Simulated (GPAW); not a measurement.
# O K edge of Li2O (Fm-3m): cell size and cost

How large a supercell does the O K edge of Li2O (Fm-3m) need, and what does it cost? The absorber has 8 Li at 2.00 Å (cubic, site symmetry m-3m).

The runs were made apart and are set side by side; the one with the holes farthest apart serves as the reference. All curves get a further Gaussian of 1.5 eV full width, so that line shapes and meshes matter less.

**1. Cost and result by level**

| run | hole distance (Å) | k mesh | core time | raw zero (eV) | zero less the added terms (eV) | r.m.s. from the reference after the best shift (%) |
| --- | --- | --- | --- | --- | --- | --- |
| GPAW PBE, 18 atoms | 5.6 | 5×4×5 | 6.5 min | 540.5 | 531.6 | 5 |
| GPAW PBE, 24 atoms | 6.5 | 4×4×4 | 4.1 min | 540.2 | 531.2 | - |

Times are from shared hosts. The zero: total-energy differences plus the lowest empty eigenvalue of the charged cell, less 8.9 eV, the free-atom term for the hole's spin; uncertain by a few eV.

```tsv
E (eV)	GPAW PBE, 18 atoms	GPAW PBE, 24 atoms
-2.00	0.00	0.00
-1.25	0.01	0.00
-0.50	0.07	0.04
0.25	0.35	0.22
1.00	1.03	0.77
1.75	1.75	1.58
2.50	1.72	1.95
3.25	1.02	1.46
4.00	0.46	0.69
4.75	0.57	0.42
5.50	1.35	0.87
6.25	2.37	1.80
7.00	2.96	2.80
7.75	2.59	3.05
8.50	1.67	2.22
9.25	0.89	1.17
10.00	0.43	0.53
10.75	0.24	0.26
11.50	0.24	0.19
12.25	0.33	0.25
13.00	0.41	0.34
13.75	0.42	0.40
14.50	0.40	0.42
15.25	0.43	0.43
16.00	0.56	0.51
16.75	0.75	0.68
17.50	0.89	0.86
18.25	0.94	0.94
19.00	0.97	0.96
19.75	1.06	1.00
20.50	1.17	1.11
21.25	1.17	1.19
22.00	1.02	1.13
22.75	0.78	0.94
23.50	0.58	0.70
24.25	0.46	0.53
25.00	0.42	0.44
25.75	0.42	0.40
26.50	0.45	0.41
27.25	0.49	0.44
28.00	0.52	0.48
28.75	0.55	0.52
29.50	0.56	0.55
```

**2. Reading**

The smallest cell differs from the reference by 5 % r.m.s. after a shift of 0.4 eV, so it already gives the shape. Its highest intensity below 16 eV lies at 7.1 eV against 7.5 eV. Whether the reference itself is converged wasn't tested.

 Lifetime broadening is put in by hand, and intensities beyond about 20 eV depend on it. Meshes are coarse enough for small ripples in Li2O (Fm-3m) and Li2O (Fm-3m). Some cells keep the holes under 6.5 Å apart, so shapes are probably not fully converged. The structures are entries of the Crystallography Open Database, used as given.

Measured cost of this study's runs, whether or not they are used above (GPAW, PBE, Li2O, cutoff 500 eV), on shared hosts:

| run | atoms | k-mesh | spectrum's k-mesh | empty bands | core hole | hardware | wall time |
| --- | --- | --- | --- | --- | --- | --- | --- |
| SCF | 3 | 9×9×9 | – | – | – | 4 MPI ranks of Arm Neoverse V2 | 3.2 s |
| SCF | 24 | 4×4×4 | – | – | – | 4 MPI ranks of Arm Neoverse V2 | 17 s |
| core-level spectrum | 24 | 4×4×4 | 4×4×4 | 119 | FCH | 4 MPI ranks of Arm Neoverse V2 | 61 s |
| SCF | 12 | 4×4×4 | – | – | – | 4 MPI ranks of Arm Neoverse V2 | 5.5 s |
| SCF | 3 | 9×9×9 | – | – | – | 4 MPI ranks of Arm Neoverse V1 | 4.7 s |
| SCF | 18 | 4×4×4 | – | – | – | 4 MPI ranks of Arm Neoverse V1 | 21 s |
| core-level spectrum | 18 | 4×4×4 | 5×4×5 | 90 | FCH | 4 MPI ranks of Arm Neoverse V1 | 97 s |

[Logs are printed without paths, hosts, clocks, repeated set-up lines and the standing remarks that a program may print on its own settings, such as how far it seeks lower states.]

[Hosts, paths, dates, database ids (printed as entryN), source tags and the programs' standing remarks are cut or masked in the printed files.]
